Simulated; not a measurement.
# Sc_B (−1) in a 54-atom cell of BP (F-43m)

Aim: the structure, spin and electronic states of Sc_B in BP (F-43m) with charge −1. The model is a cell of 54 host atoms with 1 B taken out and 1 Sc put in.

Method: plane-wave PAW DFT, r2SCAN; relaxation and single points of a defect supercell at fixed charge in a uniform background.

### 1. Starting point

The cell holds 54 atoms: 26 B, 27 P and 1 Sc. Its edges and angles: a = 9.623 Å, b = 9.623 Å, c = 9.623 Å, α = 60.0°, β = 60.0°, γ = 60.0°. It derives from BP (space group F-43m). Nearest the centre at fractional (0.667, 0.333, 0.667): Sc47 at 0.00 Å, P22 at 1.96 Å, P40 at 1.96 Å, P24 at 1.96 Å, P28 at 1.96 Å, B41 at 3.21 Å, B35 at 3.21 Å, B29 at 3.21 Å. The cell carries charge −1.

Known beforehand: the electronic dielectric constant, 9.31, and the static one, 9.42, computed on the host (DFPT, PBEsol, on the r2SCAN cell), and a cell off the functional's own equilibrium shifts the ionic part.

The cell's shortest repeat is 9.6 Å.

The total moment is held at 1 μB.

### 2. Geometry, r2SCAN

Random displacements of about 0.05 Å break the site symmetry at the start, so that the relaxation can reach a distorted minimum if there is one. Forces are taken on a 2×2×2 shifted mesh. The cell holds 1 electron more than the neutral one, with a uniform background that keeps it neutral on the whole. The electron count is odd, so at least one spin is unpaired; this run locks the moment at 1 μB.

Input file qm1_M1.relax/input.yaml:

```yaml
crystal:
  lattice:
    - [0.0, 6.80455623, 6.80455623]
    - [6.80455623, 0.0, 6.80455623]
    - [6.80455623, 6.80455623, 0.0]
  atoms:
    - { symbol: B, position: [0.0, 0.0, 0.0] }
    - { symbol: P, position: [0.25, 0.25, 0.25] }
    - { symbol: B, position: [0.0, 0.0, 0.33333333] }
    - { symbol: P, position: [0.25, 0.25, 0.58333333] }
    - { symbol: B, position: [0.0, 0.0, 0.66666667] }
    - { symbol: P, position: [0.25, 0.25, 0.91666667] }
    - { symbol: B, position: [0.0, 0.33333333, 0.0] }
    - { symbol: P, position: [0.25, 0.58333333, 0.25] }
    - { symbol: B, position: [0.0, 0.33333333, 0.33333333] }
    - { symbol: P, position: [0.25, 0.58333333, 0.58333333] }
    - { symbol: B, position: [0.0, 0.33333333, 0.66666667] }
    - { symbol: P, position: [0.25, 0.58333333, 0.91666667] }
    - { symbol: B, position: [0.0, 0.66666667, 0.0] }
    - { symbol: P, position: [0.25, 0.91666667, 0.25] }
    - { symbol: B, position: [0.0, 0.66666667, 0.33333333] }
    - { symbol: P, position: [0.25, 0.91666667, 0.58333333] }
    - { symbol: B, position: [0.0, 0.66666667, 0.66666667] }
    - { symbol: P, position: [0.25, 0.91666667, 0.91666667] }
    - { symbol: B, position: [0.33333333, 0.0, 0.0] }
    - { symbol: P, position: [0.58333333, 0.25, 0.25] }
    - { symbol: B, position: [0.33333333, 0.0, 0.33333333] }
    - { symbol: P, position: [0.58333333, 0.25, 0.58333333] }
    - { symbol: B, position: [0.33333333, 0.0, 0.66666667] }
    - { symbol: P, position: [0.58333333, 0.25, 0.91666667] }
    - { symbol: B, position: [0.33333333, 0.33333333, 0.0] }
    - { symbol: P, position: [0.58333333, 0.58333333, 0.25] }
    - { symbol: B, position: [0.33333333, 0.33333333, 0.33333333] }
    - { symbol: P, position: [0.58333333, 0.58333333, 0.58333333] }
    - { symbol: B, position: [0.33333333, 0.33333333, 0.66666667] }
    - { symbol: P, position: [0.58333333, 0.58333333, 0.91666667] }
    - { symbol: B, position: [0.33333333, 0.66666667, 0.0] }
    - { symbol: P, position: [0.58333333, 0.91666667, 0.25] }
    - { symbol: B, position: [0.33333333, 0.66666667, 0.33333333] }
    - { symbol: P, position: [0.58333333, 0.91666667, 0.58333333] }
    - { symbol: B, position: [0.33333333, 0.66666667, 0.66666667] }
    - { symbol: P, position: [0.58333333, 0.91666667, 0.91666667] }
    - { symbol: B, position: [0.66666667, 0.0, 0.0] }
    - { symbol: P, position: [0.91666667, 0.25, 0.25] }
    - { symbol: B, position: [0.66666667, 0.0, 0.33333333] }
    - { symbol: P, position: [0.91666667, 0.25, 0.58333333] }
    - { symbol: B, position: [0.66666667, 0.0, 0.66666667] }
    - { symbol: P, position: [0.91666667, 0.25, 0.91666667] }
    - { symbol: B, position: [0.66666667, 0.33333333, 0.0] }
    - { symbol: P, position: [0.91666667, 0.58333333, 0.25] }
    - { symbol: B, position: [0.66666667, 0.33333333, 0.33333333] }
    - { symbol: P, position: [0.91666667, 0.58333333, 0.58333333] }
    - { symbol: Sc, position: [0.66666667, 0.33333333, 0.66666667], spin: 1.0 }
    - { symbol: P, position: [0.91666667, 0.58333333, 0.91666667] }
    - { symbol: B, position: [0.66666667, 0.66666667, 0.0] }
    - { symbol: P, position: [0.91666667, 0.91666667, 0.25] }
    - { symbol: B, position: [0.66666667, 0.66666667, 0.33333333] }
    - { symbol: P, position: [0.91666667, 0.91666667, 0.58333333] }
    - { symbol: B, position: [0.66666667, 0.66666667, 0.66666667] }
    - { symbol: P, position: [0.91666667, 0.91666667, 0.91666667] }
  host:
    repeats: [3, 3, 3]
    atoms:
      - { symbol: B, position: [0.0, 0.0, 0.0] }
      - { symbol: P, position: [0.75, 0.75, 0.75] }
total_charge: -1
basis:
  ecutwfc: 500
  xc_grid: 2
hamiltonian:
  xc: r2scan
  pseudopotentials: { kind: paw, paw: { folder: soft_1 } }
kpoints:
  mp_grid: { grid: [2, 2, 2], shift: [0.5, 0.5, 0.5] }
magnetization:
  spin_polarized: true
  initial_magnetization: 1
  spin_locking: { lock_magnetization: hard }
scf:
  occupations: { method: fixed }
  max_iter: 60
output:
  forces: true
  charged_corrections:
    epsilon: 9.31
    static_epsilon: 9.42
    defect_position: [0.666667, 0.333333, 0.666667]
relax:
  f_tol: 0.02
  max_steps: 80
  random_displacement: { amplitude: 0.05, seed: 6036 }
checkpoint:
  write: "../qm1_M1.relax.run"
  compress: false
  write_wavefunctions: true
  write_every: 100000
```

Started as:

```console
$ dft run input.yaml --threads 4 --pin off --max-ram 7536MiB --backend cpu --events-out ev --progress --plain --runs-dir out
```

Numbers of over 12 decimals in the logs are rounded to 6 here.

Output:

```text
[... repeated set-up lines and file paths are left out, and long positions are rounded to six places ...]
Warning: This run holds its total moment fixed (magnetization.spin_locking.lock_magnetization: hard) and mixes its density by anderson or broyden (scf.mixing.algorithm, typed or taken by auto). [...]
Engine: dft, aarch64-unknown-linux-gnu
Pseudopotentials: kind: paw
Pseudopotential: B, paw, valence charge 3, recommended cutoff 500 eV (meta_gga), soft_1/B.paw
Pseudopotential: P, paw, valence charge 5, recommended cutoff 500 eV (meta_gga), soft_1/P.paw
Pseudopotential: Sc, paw, valence charge 11, recommended cutoff 500 eV (meta_gga), soft_1/Sc.paw
Functional definition: r2SCAN
  parameter k0 = 0.174
  parameter k1 = 0.065
  parameter a1 = 4.9479
  exchange = r2scan_x(k0 = k0, k1 = k1, a1 = a1)
  correlation = r2scan_c
Crystal: 54 atoms, lattice volume = 630.129 Å³
Basis set: ecut = 500 eV, 16049 PW (Γ), exchange–correlation on 144×144×144 points (8 copies of the dense FFT grid, shifted against one another)
Bands: 167, of which v1, the nominal top of the filled ones, is band 113 counted from 1 (112 counted from 0)
Symmetry: 1 space group operations
k-points: 4 of 8 (time reversal used)
Non-local potential: B, projectors of the file, l = 0: 2, l = 1: 2, l = 2: 1
Non-local potential: P, projectors of the file, l = 0: 2, l = 1: 2, l = 2: 1
Non-local potential: Sc, projectors of the file, l = 0: 3, l = 1: 2, l = 2: 3, l = 3: 1
PAW form: soft (Blöchl's): semilocal exchange-correlation on the pseudo side does not see the compensation charge
PAW frozen core: B, regenerated for the run's functional (the file was generated under x = pbe(κ = 0.804, μ = 0.219515), c = pbe(β = 0.066725))
PAW frozen core: P, regenerated for the run's functional (the file was generated under x = pbe(κ = 0.804, μ = 0.219515), c = pbe(β = 0.066725))
PAW frozen core: Sc, regenerated for the run's functional (the file was generated under x = pbe(κ = 0.804, μ = 0.219515), c = pbe(β = 0.066725))
PAW one-centre angular grid: B, 302 points (default); XC on 223 of its mesh's 2233 points in the sphere
PAW one-centre angular grid: P, 302 points (default); XC on 160 Gauss nodes
PAW one-centre angular grid: Sc, 590 points (default); XC on 224 Gauss nodes
Initial density: superposition of atomic densities (chi_scale 0.1, normalization cell, long waves kept (reshape's long-wave potential 0.11 eV rms))
Starting moments: Σ|m| = 1 μB on 1 of 54 sites
Initial wavefunctions: pseudopotential atomic-orbital guess
Functional: x = r2scan, c = r2scan; τ floored in thin density (d = 2e-4 eV/Å³)
SCF iter   1: F=—  HF=-26731.261539 eV  |F-HF|=—  |Δ(HF+E_count)|=         —  Δρ=6.01e-2 (↑5.24e-2 ↓6.01e-2)  dr2=1.87e2  dr2_τ=2.01e0  dr2_m=2.28e-1  M=1.000 μB ∫|m|=1.135 μB  β_m=1.20  ethr=3.10e-3  ⟨swp⟩=6.4  Hψ=5131  notcnv=0  defer=416
preconditioner: auto → Resta (q_TF=auto, 2.298 Å⁻¹)  ε∞=4.7  [insulator: Δε(μ)=0.019 eV  Ē_g=11.364 eV  n_scr=136 (ndim 8)  ℏωp=21.8 eV  f_vac=0.000  ε∞_Penn≈4.7]
spin=Collinear: Resta preconditioning applied to the charge; magnetization (m = ρ↑ − ρ↓) channel mixes plain (no charge-response kernel on spin).
SCF iter   2: F=—  HF=-26712.671147 eV  |F-HF|=—  |Δ(HF+E_count)|=    1.86e1  Δρ=3.14e-2 (↑3.14e-2 ↓3.11e-2)  dr2=2.41e1  dr2_τ=5.07e-1  dr2_m=2.45e-2  M=1.000 μB ∫|m|=1.027 μB  β_m=1.20  ethr=3.10e-3  ⟨swp⟩=5.1  Hψ=2581  notcnv=0  defer=416  κ⁻¹=1.0e0(r=1)
SCF iter   3: F=—  HF=-26711.496069 eV  |F-HF|=—  |Δ(HF+E_count)|=    1.18e0  Δρ=2.21e-2 (↑2.20e-2 ↓2.21e-2)  dr2=1.18e1  dr2_τ=3.16e-2  dr2_m=1.41e-3  M=1.000 μB ∫|m|=1.062 μB  β_m=1.20  ethr=3.10e-3  ⟨swp⟩=3.0  Hψ=2225  notcnv=0  defer=415  κ⁻¹=1.8e-2(r=2)
SCF iter   4: F=—  HF=-26710.007712 eV  |F-HF|=—  |Δ(HF+E_count)|=    1.49e0  Δρ=6.66e-3 (↑6.47e-3 ↓6.66e-3)  dr2=1.11e0  dr2_τ=4.86e-3  dr2_m=4.52e-3  M=1.000 μB ∫|m|=1.121 μB  β_m=1.20  ethr=3.10e-3  ⟨swp⟩=3.0  Hψ=2074  notcnv=0  defer=404  κ⁻¹=2.3e-3(r=3)
SCF iter   5: F=—  HF=-26709.995840 eV  |F-HF|=—  |Δ(HF+E_count)|=   1.19e-2  Δρ=3.51e-3 (↑3.51e-3 ↓3.49e-3)  dr2=3.40e-1  dr2_τ=9.13e-4  dr2_m=2.10e-4  M=1.000 μB ∫|m|=1.069 μB  β_m=1.20  ethr=4.92e-4  ⟨swp⟩=2.9  Hψ=1018  notcnv=0  defer=418  κ⁻¹=5.5e-4(r=4)
SCF iter   6: F=—  HF=-26709.993328 eV  |F-HF|=—  |Δ(HF+E_count)|=   2.51e-3  Δρ=1.14e-3 (↑9.31e-4 ↓1.14e-3)  dr2=3.58e-2  dr2_τ=4.76e-4  dr2_m=6.69e-4  M=1.000 μB ∫|m|=1.039 μB  β_m=1.20  ethr=1.51e-4  ⟨swp⟩=3.2  Hψ=1929  notcnv=0  defer=420  κ⁻¹=2.5e-5(r=5)
SCF iter   7: F=—  HF=-26709.996598 eV  |F-HF|=—  |Δ(HF+E_count)|=   3.27e-3  Δρ=5.59e-4 (↑5.57e-4 ↓5.59e-4)  dr2=4.91e-3  dr2_τ=9.60e-5  dr2_m=3.08e-5  M=1.000 μB ∫|m|=1.051 μB  β_m=1.20  ethr=1.59e-5  ⟨swp⟩=4.0  Hψ=1958  notcnv=0  defer=420  κ⁻¹=1.1e-5(r=6)
SCF iter   8: F=—  HF=-26709.998435 eV  |F-HF|=—  |Δ(HF+E_count)|=   1.84e-3  Δρ=3.56e-4 (↑2.97e-4 ↓3.56e-4)  dr2=2.47e-3  dr2_τ=3.87e-5  dr2_m=5.09e-5  M=1.000 μB ∫|m|=1.057 μB  β_m=1.20  ethr=2.18e-6  ⟨swp⟩=2.2  Hψ=2254  notcnv=0  defer=420  κ⁻¹=2.6e-6(r=7)
SCF iter   9: F=—  HF=-26709.999135 eV  |F-HF|=—  |Δ(HF+E_count)|=   7.00e-4  Δρ=1.09e-4 (↑1.09e-4 ↓1.06e-4)  dr2=2.51e-4  dr2_τ=2.36e-6  dr2_m=3.96e-6  M=1.000 μB ∫|m|=1.054 μB  β_m=1.20  ethr=1.10e-6  ⟨swp⟩=3.5  Hψ=1894  notcnv=0  defer=420  κ⁻¹=3.5e-7(r=8)
SCF iter  10: F=—  HF=-26709.999193 eV  |F-HF|=—  |Δ(HF+E_count)|=   5.77e-5  Δρ=5.49e-5 (↑5.49e-5 ↓4.39e-5)  dr2=5.32e-5  dr2_τ=2.29e-7  dr2_m=7.66e-7  M=1.000 μB ∫|m|=1.053 μB  β_m=1.20  ethr=1.11e-7  ⟨swp⟩=2.9  Hψ=1871  notcnv=0  defer=420  κ⁻¹=1.3e-6(r=8)
SCF iter  11: F=—  HF=-26709.999193 eV  |F-HF|=—  |Δ(HF+E_count)|=   3.35e-7  Δρ=3.29e-5 (↑3.29e-5 ↓2.89e-5)  dr2=1.93e-5  dr2_τ=7.19e-8  dr2_m=2.30e-7  M=1.000 μB ∫|m|=1.053 μB  β_m=1.20  ethr=2.36e-8  ⟨swp⟩=2.1  Hψ=1847  notcnv=0  defer=420  κ⁻¹=7.5e-7(r=8)
SCF iter  12: F=—  HF=-26709.999195 eV  |F-HF|=—  |Δ(HF+E_count)|=   1.35e-6  Δρ=1.66e-5 (↑1.25e-5 ↓1.66e-5)  dr2=4.64e-6  dr2_τ=2.71e-8  dr2_m=7.54e-8  M=1.000 μB ∫|m|=1.053 μB  β_m=1.20  ethr=4.44e-9  ⟨swp⟩=5.0  Hψ=3589  notcnv=0  κ⁻¹=3.0e-6(r=8)
SCF iter  13: F=—  HF=-26709.999196 eV  |F-HF|=—  |Δ(HF+E_count)|=   1.57e-6  Δρ=7.29e-6 (↑7.29e-6 ↓6.21e-6)  dr2=5.29e-7  dr2_τ=1.28e-8  dr2_m=1.13e-7  M=1.000 μB ∫|m|=1.053 μB  β_m=1.20  ethr=2.06e-9  ⟨swp⟩=4.0  Hψ=3195  notcnv=0  κ⁻¹=2.5e-6(r=8)
SCF iter  14: F=—  HF=-26709.999197 eV  |F-HF|=—  |Δ(HF+E_count)|=   5.70e-7  Δρ=6.63e-6 (↑6.63e-6 ↓3.58e-6)  dr2=3.83e-7  dr2_τ=5.77e-9  dr2_m=5.34e-8  M=1.000 μB ∫|m|=1.053 μB  β_m=1.20  ethr=2.35e-10  ⟨swp⟩=3.8  Hψ=3172  notcnv=0  κ⁻¹=1.4e-6(r=8)
[...]
relax step   5: F+E_penalty+E_count = -26718.97284271 eV  Δ(F+E_penalty+E_count) = -9.041e-2 eV  max|allowed force component| = 4.240e-1 eV/Å  Δτ_max = 0.1654 Å  (13 SCF iters, dr2 threshold 1.85e-6 eV, accepted)
relax step   6: F+E_penalty+E_count = -26719.18049976 eV  Δ(F+E_penalty+E_count) = -2.077e-1 eV  max|allowed force component| = 3.839e-1 eV/Å  Δτ_max = 0.1925 Å  (8 SCF iters, dr2 threshold 2.07e-5 eV, accepted)
relax step   7: F+E_penalty+E_count = -26719.18143074 eV  Δ(F+E_penalty+E_count) = -9.310e-4 eV  max|allowed force component| = 6.114e-1 eV/Å  Δτ_max = 0.1950 Å  (8 SCF iters, dr2 threshold 1.00e-4 eV, accepted)
relax step   8: F+E_penalty+E_count = -26719.26544079 eV  Δ(F+E_penalty+E_count) = -8.401e-2 eV  max|allowed force component| = 8.756e-2 eV/Å  Δτ_max = 0.1195 Å  (7 SCF iters, dr2 threshold 1.00e-4 eV, accepted)
relax step   9: F+E_penalty+E_count = -26719.26783353 eV  Δ(F+E_penalty+E_count) = -2.393e-3 eV  max|allowed force component| = 1.762e-2 eV/Å  Δτ_max = 0.0295 Å  (9 SCF iters, dr2 threshold 4.79e-7 eV, accepted)
iter 1 solved again at ethr=6.83e-12 eV; its pass at ethr=3.10e-3 eV (dr2=1.54e-8 eV) is discarded
SCF iter   1: F=—  HF=-26719.267834 eV  |F-HF|=—  |Δ(HF+E_count)|=         —  Δρ=1.03e-6 (↑1.01e-6 ↓1.03e-6)  dr2=1.53e-8  dr2_τ=2.50e-10  dr2_m=2.40e-10  M=1.000 μB ∫|m|=1.055 μB  β_m=1.20  ethr=6.83e-12  ⟨swp⟩=1.0  Hψ=3144  notcnv=0  defer=419
SCF iter   2: F=-26719.267834 eV  HF=-26719.267834 eV  |F-HF|=6.29e-9  |Δ(HF+E_count)|=   5.52e-9  Δρ=7.51e-7 (↑7.51e-7 ↓7.50e-7)  dr2=8.29e-9  dr2_τ=1.14e-10  dr2_m=1.75e-11  M=1.000 μB ∫|m|=1.055 μB  ethr=6.82e-12  ⟨swp⟩=2.0  Hψ=3235  notcnv=0
SCF 10 converged in 2 iterations: F = -26719.267834 eV  dr2 = 8.29e-9
relax step  10: F+E_penalty+E_count = -26719.26783353 eV  Δ(F+E_penalty+E_count) = -2.306e-9 eV  max|allowed force component| = 1.762e-2 eV/Å  Δτ_max = 0.0000 Å  (2 SCF iters, accepted)
NSCF: frozen V_eff on 4 k-points
the band table was solved once a step of the walk had ended and its energy, with any forces and stress, was formed, with the checks that follow a solve (7863 applications of the Hamiltonian). They found nothing against the state; [...]
iter 1 solved again at ethr=3.68e-12 eV; its pass at ethr=3.10e-3 eV (dr2=8.29e-9 eV) is discarded
SCF iter   1: F=—  HF=-26719.267834 eV  |F-HF|=—  |Δ(HF+E_count)|=         —  Δρ=7.51e-7 (↑7.51e-7 ↓7.50e-7)  dr2=8.28e-9  dr2_τ=1.14e-10  dr2_m=1.77e-11  M=1.000 μB ∫|m|=1.055 μB  β_m=1.20  ethr=3.68e-12  ⟨swp⟩=1.0  Hψ=3736  notcnv=0
SCF iter   2: F=-26719.267834 eV  HF=-26719.267834 eV  |F-HF|=3.89e-9  |Δ(HF+E_count)|=   3.02e-9  Δρ=5.68e-7 (↑5.67e-7 ↓5.68e-7)  dr2=4.90e-9  dr2_τ=6.15e-11  dr2_m=1.53e-12  M=1.000 μB ∫|m|=1.055 μB  ethr=3.68e-12  ⟨swp⟩=2.1  Hψ=2269  notcnv=0
SCF 11 converged in 2 iterations: F = -26719.267834 eV  dr2 = 4.90e-9
NSCF: frozen V_eff on 4 k-points
the band table was solved once a step of the walk had ended and its energy, with any forces and stress, was formed, with the checks that follow a solve (4978 applications of the Hamiltonian). They found nothing against the state; [...]
SCF converged after 2 iterations
Stability not checked: this state was not tested for a lower state beside it, because the mixer in use, unlike msr1, does not test its closes by its own steps (another_mixer; see scf.mixing.algorithm and scf.lower_state_search)
Magnetization: 1.0000 μB (113.0000 up, 112.0000 down)
Absolute magnetization: 1.0572 μB (∫|ρ↑−ρ↓|, with the PAW one-centre terms)
Spin contamination: 0.0037 ħ² per cell (⟨S²⟩ above its minimum at these occupations)
Per-site moments (μB) at R_I (Å): [(0.00146939, 0.809237), (0.00194659, 0.796647), (0.0039617, 0.809580), [... 51 left out ...]
Free energy (F): -26719.267834 eV
Harris-Foulkes:  -26719.267834 eV  (|F-HF|=3.89e-9)
Internal energy: -26719.267834 eV  (E = F + TS)
E sigma→0 (E₀):  -26719.267834 eV
Fermi energy:    10.854576 (↑ 10.854576, ↓ 9.689890) eV
--- Per-component energies (eV) ---
  E_band       = 407.083506
  E_kinetic    = 3466.248166
  E_local      = -2609.113273  (includes V_loc(G=0)·N_el)
  E_nonlocal   = 1191.024380
  E_hartree    = 860.726659
  E_xc         = -2811.576010
  E_vxc        = -3046.523698  (∫ρ·V_xc dr)
  E_paw        = -18354.597933  (= ΣΔE_a)
  E_vpaw       = -456.812311  (= ΣTr[D̂ρ^β])
  E_aug_tail   = 0.000029  (compensation charges beyond the density's cutoff)
  E_vtau       = 140.806830  (kinetic-family band-sum trace: ∫τ·v_τ [+ j·A + Jᵃ·Aᵃ] dr)
  E_ewald      = -8458.809121
  E_core_change = -3.170730  (= ΣΔE_core)
  E_smearing   = -0.000000  (= −TS)
  E_closure    = 0.000000  (closes the sum)
  E_deformation_potential = -16.683617  (in the stress; not in F)
  Σ components = -26719.267834   (vs F -26719.267834, Δ=0.00e0)
--- Forces (eV/Å), atoms counted from 1 ---
  atom   1  B     -0.00094518    -0.00169582    -0.00410883
  atom   2  P      0.00011596    -0.01770376    -0.00169010
  [... 19 atoms left out ...]
  atom  22  P      0.00867378     0.01123561     0.00296586
  [... 1 atom left out ...]
  atom  24  P     -0.00744722    -0.00835861     0.00659386
  atom  25  B      0.00636009     0.00887263    -0.00073540
  [... 2 atoms left out ...]
  atom  28  P     -0.00639600    -0.00633819    -0.00155661
  atom  29  B     -0.00725762     0.00658261    -0.00512206
  [... 5 atoms left out ...]
  atom  35  B      0.00145450     0.00615960    -0.00261868
  [... 4 atoms left out ...]
  atom  40  P     -0.00449952    -0.00722532    -0.00189829
  atom  41  B      0.00428127    -0.00913203    -0.00621206
  [... 3 atoms left out ...]
  atom  45  B     -0.00112632     0.00003683     0.00024649
  [... 1 atom left out ...]
  atom  47  Sc     0.00369218     0.00358456     0.00091052
  [... 7 atoms left out ...]
  max |Σ_I F_I| component: 4.60e-3 eV/Å
--- Charged-cell corrections in eV (Makov–Payne, q = -1.000 e, ε = 9.420) ---
  F (periodic)     = -26719.267834  (uncorrected; the corrections below are reported, never added to it)
  E_corr1          = +0.257494  (monopole, q²α_M/2εL)
  F Makov-Payne    = -26719.010339  (F + E_corr1; no measured alignment; for a localised charge, not one spread in a band: unchecked)
  no potential alignment in this run, which stands beside a crystal: run the host's input off dft write-host-input, and read the two finished runs by dft place-levels (neither reads a slab, a wire or a sheet, whose cell leaves a vacuum)
--- Band table (eV; the first three rows and the last of 8) ---
  k-point 0 ↑: bands = ["-40.6121", "-18.4828", "-18.4673", "-18.4671", [... 159 left out ...] "15.8402", "15.9311", "16.1196", "16.1198"]
  k-point 1 ↑: bands = ["-40.6121", "-18.4828", "-18.4673", "-18.4671", [... 159 left out ...] "15.7595", "15.8179", "15.9318", "15.9812"]
  [... further k-points left out ...]
--- Relaxed structure (10 steps of the walk, 10 accepted, 0 SCFs on fresh bases) ---
  F+E_penalty+E_count = -26719.26783353 eV   max|allowed force component| = 1.762e-2 eV/Å
  atoms:
    - { symbol: B, position: [0.000622, 0.002043, 0.001395] }
    - { symbol: P, position: [0.249546, 0.252803, 0.250296] }
    [... 19 atoms left out ...]
    - { symbol: P, position: [0.541284, 0.209164, 0.542002] }
    [... 1 atom left out ...]
    - { symbol: P, position: [0.579758, 0.247608, 0.934184] }
    - { symbol: B, position: [0.333008, 0.334473, 0.004489] }
    [... 2 atoms left out ...]
    - { symbol: P, position: [0.579759, 0.601374, 0.580645] }
    - { symbol: B, position: [0.323498, 0.338526, 0.671234] }
    [... 5 atoms left out ...]
    - { symbol: B, position: [0.333010, 0.671681, 0.667365] }
    [... 4 atoms left out ...]
    - { symbol: P, position: [0.933568, 0.247597, 0.580629] }
    - { symbol: B, position: [0.670657, -0.008636, 0.671260] }
    [... 3 atoms left out ...]
    - { symbol: B, position: [0.670506, 0.338391, 0.324193] }
    [... 1 atom left out ...]
    - { symbol: Sc, position: [0.638525, 0.306307, 0.638883] }
    [... 7 atoms left out ...]
```

Elapsed: 11 min, on 4 threads of Arm Neoverse V1, shared host; peak memory 3.7 GiB; 43 min of CPU time.

Relaxation path:

```csv
step,energy less that of the first step (eV),largest force component (eV/Å)
1,0.0000,7.7803
2,-6.6516,3.6258
3,-8.7807,0.5064
4,-8.8832,0.1719
5,-8.9736,0.4240
6,-9.1813,0.3839
7,-9.1822,0.6114
8,-9.2662,0.0876
9,-9.2686,0.0176
10,-9.2686,0.0176
```

The atoms that moved most (Å, from the sites as typed, ahead of the random displacement, the mean shift of all atoms taken out):

```csv
atom,dx,dy,dz,length
P22,-0.564,-0.564,-0.564,0.977
Sc47,-0.378,-0.377,-0.375,0.653
P40,-0.040,0.100,0.099,0.146
P28,0.099,-0.040,0.099,0.146
P24,0.098,0.098,-0.040,0.144
B45,-0.033,-0.033,0.061,0.076
B29,0.061,-0.033,-0.031,0.076
B41,-0.033,0.061,-0.031,0.076
```

The largest force component ends at 0.0176 eV/Å, within the tolerance of 0.02 eV/Å. The energy fell by 9.27 eV, counted from the randomly displaced start.

Neighbours of Sc47 at the end:

```csv
atom,distance (Å)
P22,2.289
P40,2.412
P28,2.412
P24,2.413
B45,2.755
B41,2.756
B29,2.756
B9,3.299
B51,3.299
B5,3.301
B35,3.302
B37,3.302
B25,3.303
```

(Continued in part 2 of 2.)

[Logs are printed without paths, hosts, clocks, repeated set-up lines and the standing remarks that a program may print on its own settings, such as how far it seeks lower states.]

[Hosts, paths, dates, database ids (printed as entryN), source tags and the programs' standing remarks are cut or masked in the printed files.]

[A defect's name tells the site on which it was built; relaxed atoms can leave that site.]

[For some hosts the program warned that the k-mesh of the response run may be too coarse for force constants and the static dielectric constant; such warnings are not shown here.]
